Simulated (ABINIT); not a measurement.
## What self-consistency adds to GW gaps

Aim: the change of gap from eigenvalue and quasiparticle self-consistency over a set of crystals.

Gaps and energies not marked as measured are computed: ABINIT 10.8.3, plane waves, norm-conserving files.

The database entry behind the starting cell differs from later determinations by our own check (c about 0.5 % short), so it need not match the best structure at ambient conditions.

## 1. Method

Loops that did not settle are left out of this table. Each loop was run until the gap settled to 0.01 to 0.02 eV. evGW0 updates the levels in G alone, evGW those in G and W, QSGW levels and orbitals. Where a scheme ran at other bands or cutoff, its change from its own G0W0 step is added to the G0W0 column.

One of the inputs, for KMgH3 (Pm-3m):

```
acell 3*1.0 Angstrom
rprim 
  4.025000000000 0.000000000000 0.000000000000
  0.000000000000 4.025000000000 0.000000000000
  0.000000000000 0.000000000000 4.025000000000
ntypat 3
znucl 19 12 1
natom 5
typat 1 2 3 3 3
xred 
  0.000000000000 0.000000000000 0.000000000000
  0.500000000000 0.500000000000 0.500000000000
  0.000000000000 0.500000000000 0.500000000000
  0.500000000000 0.000000000000 0.500000000000
  0.500000000000 0.500000000000 0.000000000000
pp_dirpath "pseudos"
pseudos "K.upf, Mg.upf, H.upf"
ecut 38
ngkpt 2 2 2
nshiftk 1
shiftk 0 0 0
kptopt 1
chksymbreak 0
istwfk *1
occopt 1
irdwfk 1
optdriver 4
nband 54
gwcalctyp 0
ecutsigx 38
symsigma 1
nkptgw 3
kptgw 
  0.5000000000 0.0000000000 0.0000000000
  0.5000000000 0.5000000000 0.5000000000
  0.0000000000 0.0000000000 0.0000000000
bdgw 
  10 13
  9 15
  10 14
ecuteps 3.9
irdscr 1
ppmodel 1
indata_prefix "in"
outdata_prefix "out"
tmpdata_prefix "tmp"
```

## 2. The crystals

| crystal | space group | atoms | Å³/atom | start | mesh | bands | screening cutoff (eV) |
| --- | --- | --- | --- | --- | --- | --- | --- |
| KMgH3 (Pm-3m) | Pm-3m | 5 | 13.0 | LDA | 2×2×2 | 54 | 106.1 |
| BP (P6_3mc) | P6_3mc | 4 | 11.6 | LDA | 3×3×2 | 34 | 87.1 |
| SiC (F-43m) | F-43m | 2 | 10.3 | PBE | 6×6×6 | 29 | 130.6 |
| RbCaH3 (Pm-3m) | Pm-3m | 5 | 18.8 | LDA | 2×2×2 | 49 | 87.1 |
| SnS2 (Berndtite-2T) | P-3m1 | 3 | 22.4 | PBEsol | 3×3×2 | 98 | 130.6 |
| BeTe (F-43m) | F-43m | 2 | 22.7 | PBE | 4×4×4 | 87 | 136.1 |

## 3. Gaps on the mesh

In eV.

```csv
crystal,start,G0W0,evGW0,evGW,QSGW
KMgH3 (Pm-3m),2.05,4.17,4.50,5.06,5.21
BP (P6_3mc),0.92,1.58,1.68,1.78,1.85
SiC (F-43m),1.36,1.90,2.00,2.19,2.38
RbCaH3 (Pm-3m),2.93,5.35,-,-,6.29
SnS2 (Berndtite-2T),1.82,2.80,2.91,3.08,3.09
BeTe (F-43m),2.03,2.73,2.84,3.02,3.02
```

## 4. Differences

```csv
treatment,crystals,mean change from G0W0 (eV),least,most,mean change (% of the gap)
evGW0,5,+0.15,+0.09,+0.33,+5
evGW,5,+0.39,+0.19,+0.89,+14
QSGW,6,+0.55,+0.27,+1.03,+18
```

## 5. Results

```
crystals           : 6
nearest to G0W0    : evGW0, +0.15 eV on average
farthest from G0W0 : QSGW, +0.55 eV on average
```

Against G0W0 the mean changes are +0.15 eV (evGW0), +0.39 eV (evGW) and +0.55 eV (QSGW). Updating W usually weakens the screening, since the gap it sees is wider. Relative to its gap, SiC (F-43m) responds most to QSGW: +0.48 eV on 1.90 eV. For evGW0 the change grows with the gap (correlation 0.90). For evGW the change grows with the gap (correlation 0.90). Vertex terms are left out. For KMgH3 and RbCaH3: this is the ideal cubic cell; many perovskites, halides above all, are cubic only on average, and local tilts or off-centring can widen the gap. In the updated screening the q = 0 part is built from Kohn-Sham bands under a rigid shift, the other q from the quasiparticle levels. For BeTe, RbCaH3 and SnS2: the many-body steps are scalar-relativistic: spin-orbit coupling is not in them.

Wall times in the study that this comes from, which may hold more runs than are used here (ABINIT), on shared hosts:

| run | level | formula | atoms | k-mesh | cutoff | bands | screening cutoff | frequencies | hardware | runs | wall time |
| --- | --- | --- | --- | --- | --- | --- | --- | --- | --- | --- | --- |
| SCF | PBE | BeTe | 2 | 6×6×6 | 49 Ha | – | – | – | 8 MPI ranks of Arm Neoverse N1 | 1 | 18 s |
| bands | PBE | BeTe | 2 | – | 49 Ha | – | – | – | 8 MPI ranks of Arm Neoverse N1 | 1 | 24 s |
| states at fixed density | PBE | BeTe | 2 | 4×4×4 | 49 Ha | 140 | – | – | 8 MPI ranks of Arm Neoverse N1 | 1 | 3.7 min |
| screening | PBE | BeTe | 2 | 4×4×4 | 49 Ha | 132 | 6 Ha | plasmon pole | 8 MPI ranks of Arm Neoverse N1 | 1 | 83 s |
| G0W0 self-energy | PBE | BeTe | 2 | 4×4×4 | 49 Ha | 132 | 6 Ha | plasmon pole | 8 MPI ranks of Arm Neoverse N1 | 1 | 12 s |
| evGW0 self-energy, one cycle | PBE | BeTe | 2 | 4×4×4 | 49 Ha | 132 | 6 Ha | plasmon pole | 8 MPI ranks of Arm Neoverse N1 | 3 | 90 to 96 s each |
| screening, one cycle | PBE | BeTe | 2 | 4×4×4 | 49 Ha | 132 | 6 Ha | plasmon pole | 8 MPI ranks of Arm Neoverse N1 | 4 | 15 to 85 s each |
| evGW self-energy, one cycle | PBE | BeTe | 2 | 4×4×4 | 49 Ha | 132 | 6 Ha | plasmon pole | 8 MPI ranks of Arm Neoverse N1 | 2 | 96 s to 1.8 min each |
| SCF | PBE | BeTe | 2 | 6×6×6 | 49 Ha | – | – | – | 8 MPI ranks of Arm Neoverse V1 | 1 | 11 s |
| bands | PBE | BeTe | 2 | – | 49 Ha | – | – | – | 8 MPI ranks of Arm Neoverse V1 | 1 | 13 s |
| states at fixed density | PBE | BeTe | 2 | 4×4×4 | 49 Ha | 95 | – | – | 8 MPI ranks of Arm Neoverse V1 | 1 | 18 s |
| screening | PBE | BeTe | 2 | 4×4×4 | 49 Ha | 87 | 5 Ha | plasmon pole | 8 MPI ranks of Arm Neoverse V1 | 1 | 17 s |
| G0W0 self-energy | PBE | BeTe | 2 | 4×4×4 | 49 Ha | 87 | 5 Ha | plasmon pole | 8 MPI ranks of Arm Neoverse V1 | 1 | 4.9 s |
| QSGW self-energy, one cycle | PBE | BeTe | 2 | 4×4×4 | 49 Ha | 87 | 5 Ha | plasmon pole | 8 MPI ranks of Arm Neoverse V1 | 5 | 90 to 98 s each |
| screening, one cycle | PBE | BeTe | 2 | 4×4×4 | 49 Ha | 87 | 5 Ha | plasmon pole | 8 MPI ranks of Arm Neoverse V1 | 8 | 5 to 17 s each |
| SCF | PBEsol | SnS2 | 3 | 6×6×4 | 38 Ha | – | – | – | 4 MPI ranks of Arm Neoverse V1 | 2 | 28 to 30 s each |
| bands | PBEsol | SnS2 | 3 | – | 38 Ha | – | – | – | 4 MPI ranks of Arm Neoverse V1 | 2 | 37 to 41 s each |
| states at fixed density | PBEsol | SnS2 | 3 | 3×3×2 | 38 Ha | 157 to 242 | – | – | 4 MPI ranks of Arm Neoverse V1 | 2 | 54 s to 2 min each |
| screening | PBEsol | SnS2 | 3 | 3×3×2 | 38 Ha | 143 to 220 | 6.1 Ha to 6.6 Ha | plasmon pole | 4 MPI ranks of Arm Neoverse V1 | 2 | 31 to 53 s each |
| G0W0 self-energy | PBEsol | SnS2 | 3 | 3×3×2 | 38 Ha | 143 to 220 | 6.1 Ha to 6.6 Ha | plasmon pole | 4 MPI ranks of Arm Neoverse V1 | 2 | 21 to 40 s each |
| QSGW self-energy, one cycle | PBEsol | SnS2 | 3 | 3×3×2 | 38 Ha | 143 | 6.1 Ha | plasmon pole | 4 MPI ranks of Arm Neoverse V1 | 5 | 1.9 min each |
| screening, one cycle | PBEsol | SnS2 | 3 | 3×3×2 | 38 Ha | 143 to 220 | 6.1 Ha to 6.6 Ha | plasmon pole | 4 MPI ranks of Arm Neoverse V1 | 12 | 12 to 38 s each |
| evGW0 self-energy, one cycle | PBEsol | SnS2 | 3 | 3×3×2 | 38 Ha | 220 | 6.6 Ha | plasmon pole | 4 MPI ranks of Arm Neoverse V1 | 4 | 3.2 min each |
| evGW self-energy, one cycle | PBEsol | SnS2 | 3 | 3×3×2 | 38 Ha | 220 | 6.6 Ha | plasmon pole | 4 MPI ranks of Arm Neoverse V1 | 2 | 3.2 min each |
| SCF | PBEsol | SnS2 | 3 | 6×6×4 | 38 Ha | – | – | – | 8 MPI ranks of Arm Neoverse V1 | 1 | 16 s |
| bands | PBEsol | SnS2 | 3 | – | 38 Ha | – | – | – | 8 MPI ranks of Arm Neoverse V1 | 1 | 23 s |
| states at fixed density | PBEsol | SnS2 | 3 | 3×3×2 | 38 Ha | 106 | – | – | 8 MPI ranks of Arm Neoverse V1 | 1 | 17 s |
| screening | PBEsol | SnS2 | 3 | 3×3×2 | 38 Ha | 98 | 4.8 Ha | plasmon pole | 8 MPI ranks of Arm Neoverse V1 | 1 | 12 s |
| G0W0 self-energy | PBEsol | SnS2 | 3 | 3×3×2 | 38 Ha | 98 | 4.8 Ha | plasmon pole | 8 MPI ranks of Arm Neoverse V1 | 1 | 6 s |
| evGW0 self-energy, one cycle | PBEsol | SnS2 | 3 | 3×3×2 | 38 Ha | 98 | 4.8 Ha | plasmon pole | 8 MPI ranks of Arm Neoverse V1 | 4 | 25 s each |
| screening, one cycle | PBEsol | SnS2 | 3 | 3×3×2 | 38 Ha | 98 | 4.8 Ha | plasmon pole | 8 MPI ranks of Arm Neoverse V1 | 4 | 6 to 8.3 s each |
| evGW self-energy, one cycle | PBEsol | SnS2 | 3 | 3×3×2 | 38 Ha | 98 | 4.8 Ha | plasmon pole | 8 MPI ranks of Arm Neoverse V1 | 2 | 25 s each |
| SCF | LDA | RbCaH3; KMgH3 | 5 | 4×4×4 to 6×6×6 | 31 Ha to 38 Ha | – | – | – | 4 MPI ranks of Arm Neoverse V1 | 2 | 13 to 18 s each |
| states at fixed density | LDA | RbCaH3; KMgH3 | 5 | 2×2×2 | 31 Ha to 38 Ha | 53 to 58 | – | – | 4 MPI ranks of Arm Neoverse V1 | 2 | 9 to 11 s each |
| screening | LDA | RbCaH3; KMgH3 | 5 | 2×2×2 | 31 Ha to 38 Ha | 49 to 54 | 3.2 Ha to 3.9 Ha | plasmon pole | 4 MPI ranks of Arm Neoverse V1 | 2 | 4.5 to 5 s each |
| G0W0 self-energy | LDA | RbCaH3; KMgH3 | 5 | 2×2×2 | 31 Ha to 38 Ha | 49 to 54 | 3.2 Ha to 3.9 Ha | plasmon pole | 4 MPI ranks of Arm Neoverse V1 | 2 | 4.5 to 5 s each |
| QSGW self-energy, one cycle | LDA | RbCaH3 | 5 | 2×2×2 | 31 Ha | 49 | 3.2 Ha | plasmon pole | 4 MPI ranks of Arm Neoverse V1 | 9 | 15 to 20 s each |
| screening, one cycle | LDA | RbCaH3; KMgH3 | 5 | 2×2×2 | 31 Ha to 38 Ha | 49 to 54 | 3.2 Ha to 3.9 Ha | plasmon pole | 4 MPI ranks of Arm Neoverse V1 | 22 | 3.4 to 5.1 s each |
| SCF | PBE | SiC | 2 | 8×8×8 | 37 Ha | – | – | – | 4 MPI ranks of Arm Neoverse V1 | 2 | 4.2 s each |
| bands | PBE | SiC | 2 | – | 37 Ha | – | – | – | 4 MPI ranks of Arm Neoverse V1 | 2 | 3.7 to 3.8 s each |
| states at fixed density | PBE | SiC | 2 | 6×6×6 | 37 Ha | 33 to 165 | – | – | 4 MPI ranks of Arm Neoverse V1 | 2 | 4.2 to 15 s each |
| screening | PBE | SiC | 2 | 6×6×6 | 37 Ha | 29 to 157 | 4.8 Ha to 9.6 Ha | plasmon pole | 4 MPI ranks of Arm Neoverse V1 | 2 | 11 to 70 s each |
| G0W0 self-energy | PBE | SiC | 2 | 6×6×6 | 37 Ha | 29 to 157 | 4.8 Ha to 9.6 Ha | plasmon pole | 4 MPI ranks of Arm Neoverse V1 | 2 | 2.9 to 18 s each |
| evGW0 self-energy, one cycle | PBE | SiC | 2 | 6×6×6 | 37 Ha | 29 to 157 | 4.8 Ha to 9.6 Ha | plasmon pole | 4 MPI ranks of Arm Neoverse V1 | 6 | 36 s to 11 min each |
| screening, one cycle | PBE | SiC | 2 | 6×6×6 | 37 Ha | 29 to 157 | 4.8 Ha to 9.6 Ha | plasmon pole | 4 MPI ranks of Arm Neoverse V1 | 12 | 2.4 to 71 s each |
| evGW self-energy, one cycle | PBE | SiC | 2 | 6×6×6 | 37 Ha | 29 to 157 | 4.8 Ha to 9.6 Ha | plasmon pole | 4 MPI ranks of Arm Neoverse V1 | 6 | 36 s to 11 min each |
| SCF | PBE | SiC | 2 | 8×8×8 | 37 Ha | – | – | – | 8 MPI ranks of Arm Neoverse V2 | 1 | 2.6 s |
| bands | PBE | SiC | 2 | – | 37 Ha | – | – | – | 8 MPI ranks of Arm Neoverse V2 | 1 | 2.5 s |
| states at fixed density | PBE | SiC | 2 | 6×6×6 | 37 Ha | 165 | – | – | 8 MPI ranks of Arm Neoverse V2 | 1 | 6.8 s |
| screening | PBE | SiC | 2 | 6×6×6 | 37 Ha | 157 | 13.2 Ha | plasmon pole | 8 MPI ranks of Arm Neoverse V2 | 1 | 39 s |
| G0W0 self-energy | PBE | SiC | 2 | 6×6×6 | 37 Ha | 157 | 13.2 Ha | plasmon pole | 8 MPI ranks of Arm Neoverse V2 | 1 | 34 s |
| evGW0 self-energy, one cycle | PBE | SiC | 2 | 6×6×6 | 37 Ha | 157 | 13.2 Ha | plasmon pole | 8 MPI ranks of Arm Neoverse V2 | 3 | 14 min each |
| screening, one cycle | PBE | SiC | 2 | 6×6×6 | 37 Ha | 157 | 13.2 Ha | plasmon pole | 8 MPI ranks of Arm Neoverse V2 | 6 | 3.3 to 39 s each |
| evGW self-energy, one cycle | PBE | SiC | 2 | 6×6×6 | 37 Ha | 157 | 13.2 Ha | plasmon pole | 8 MPI ranks of Arm Neoverse V2 | 3 | 14 min each |
| SCF | PBE | SiC | 2 | 8×8×8 | 37 Ha | – | – | – | 8 MPI ranks of AMD EPYC 7R43 (Zen 3) | 1 | 7 s |
| bands | PBE | SiC | 2 | – | 37 Ha | – | – | – | 8 MPI ranks of AMD EPYC 7R43 (Zen 3) | 1 | 7 s |
| states at fixed density | PBE | SiC | 2 | 6×6×6 | 37 Ha | 107 | – | – | 8 MPI ranks of AMD EPYC 7R43 (Zen 3) | 1 | 12 s |
| screening | PBE | SiC | 2 | 6×6×6 | 37 Ha | 99 | 8 Ha | plasmon pole | 8 MPI ranks of AMD EPYC 7R43 (Zen 3) | 1 | 38 s |
| G0W0 self-energy | PBE | SiC | 2 | 6×6×6 | 37 Ha | 99 | 8 Ha | plasmon pole | 8 MPI ranks of AMD EPYC 7R43 (Zen 3) | 1 | 14 s |
| QSGW self-energy, one cycle | PBE | SiC | 2 | 6×6×6 | 37 Ha | 99 | 8 Ha | plasmon pole | 8 MPI ranks of AMD EPYC 7R43 (Zen 3) | 6 | 6 to 8.2 min each |
| screening, one cycle | PBE | SiC | 2 | 6×6×6 | 37 Ha | 99 | 8 Ha | plasmon pole | 8 MPI ranks of AMD EPYC 7R43 (Zen 3) | 10 | 3 to 33 s each |
| SCF | LDA | BP; KMgH3 | 4 to 5 | 6×6×4 to 6×6×6 | 34 Ha to 38 Ha | – | – | – | 4 MPI ranks of Arm Neoverse V2 | 3 | 5.7 to 14 s each |
| bands | LDA | BP; KMgH3 | 4 to 5 | – | 34 Ha to 38 Ha | – | – | – | 4 MPI ranks of Arm Neoverse V2 | 3 | 9.1 to 24 s each |
| states at fixed density | LDA | BP; KMgH3 | 4 to 5 | 2×2×2 to 3×3×2 | 34 Ha to 38 Ha | 38 to 55 | – | – | 4 MPI ranks of Arm Neoverse V2 | 3 | 4.9 to 6.3 s each |
| screening | LDA | BP; KMgH3 | 4 to 5 | 2×2×2 to 3×3×2 | 34 Ha to 38 Ha | 34 to 51 | 3.2 Ha to 3.9 Ha | plasmon pole | 4 MPI ranks of Arm Neoverse V2 | 3 | 2.8 to 3.3 s each |
| G0W0 self-energy | LDA | BP; KMgH3 | 4 to 5 | 2×2×2 to 3×3×2 | 34 Ha to 38 Ha | 34 to 51 | 3.2 Ha to 3.9 Ha | plasmon pole | 4 MPI ranks of Arm Neoverse V2 | 3 | 2.2 to 3.3 s each |
| evGW0 self-energy, one cycle | LDA | BP | 4 | 3×3×2 | 34 Ha | 51 | 3.9 Ha | plasmon pole | 4 MPI ranks of Arm Neoverse V2 | 3 | 9.5 s each |
| screening, one cycle | LDA | BP; KMgH3 | 4 to 5 | 2×2×2 to 3×3×2 | 34 Ha to 38 Ha | 34 to 51 | 3.2 Ha to 3.9 Ha | plasmon pole | 4 MPI ranks of Arm Neoverse V2 | 28 | 2.3 to 3.1 s each |
| evGW self-energy, one cycle | LDA | BP | 4 | 3×3×2 | 34 Ha | 51 | 3.9 Ha | plasmon pole | 4 MPI ranks of Arm Neoverse V2 | 2 | 9.5 s each |
| QSGW self-energy, one cycle | LDA | BP; KMgH3 | 4 to 5 | 2×2×2 to 3×3×2 | 34 Ha to 38 Ha | 34 to 37 | 3.2 Ha | plasmon pole | 4 MPI ranks of Arm Neoverse V2 | 14 | 5.1 to 6.9 s each |
| bands | LDA | KMgH3 | 5 | – | 38 Ha | – | – | – | 4 MPI ranks of Arm Neoverse V1 | 1 | 31 s |
| evGW0 self-energy, one cycle | LDA | KMgH3 | 5 | 2×2×2 | 38 Ha | 54 | 3.9 Ha | plasmon pole | 4 MPI ranks of Arm Neoverse V1 | 4 | 9.1 s each |
| evGW self-energy, one cycle | LDA | KMgH3 | 5 | 2×2×2 | 38 Ha | 54 | 3.9 Ha | plasmon pole | 4 MPI ranks of Arm Neoverse V1 | 3 | 9 to 9.1 s each |

Each time is that of one step. Some steps read the files of earlier runs, which need not all be listed here.

[Logs are printed without paths, hosts, clocks, repeated set-up lines and the standing remarks that a program may print on its own settings, such as how far it seeks lower states.]

[Left out beforehand: crystals with runaway screening, known faults of the files or negative or very small gaps, and measured values struck by readers.]

[Hosts, paths, dates, database ids (printed as entryN), source tags and the programs' standing remarks are cut or masked in the printed files.]
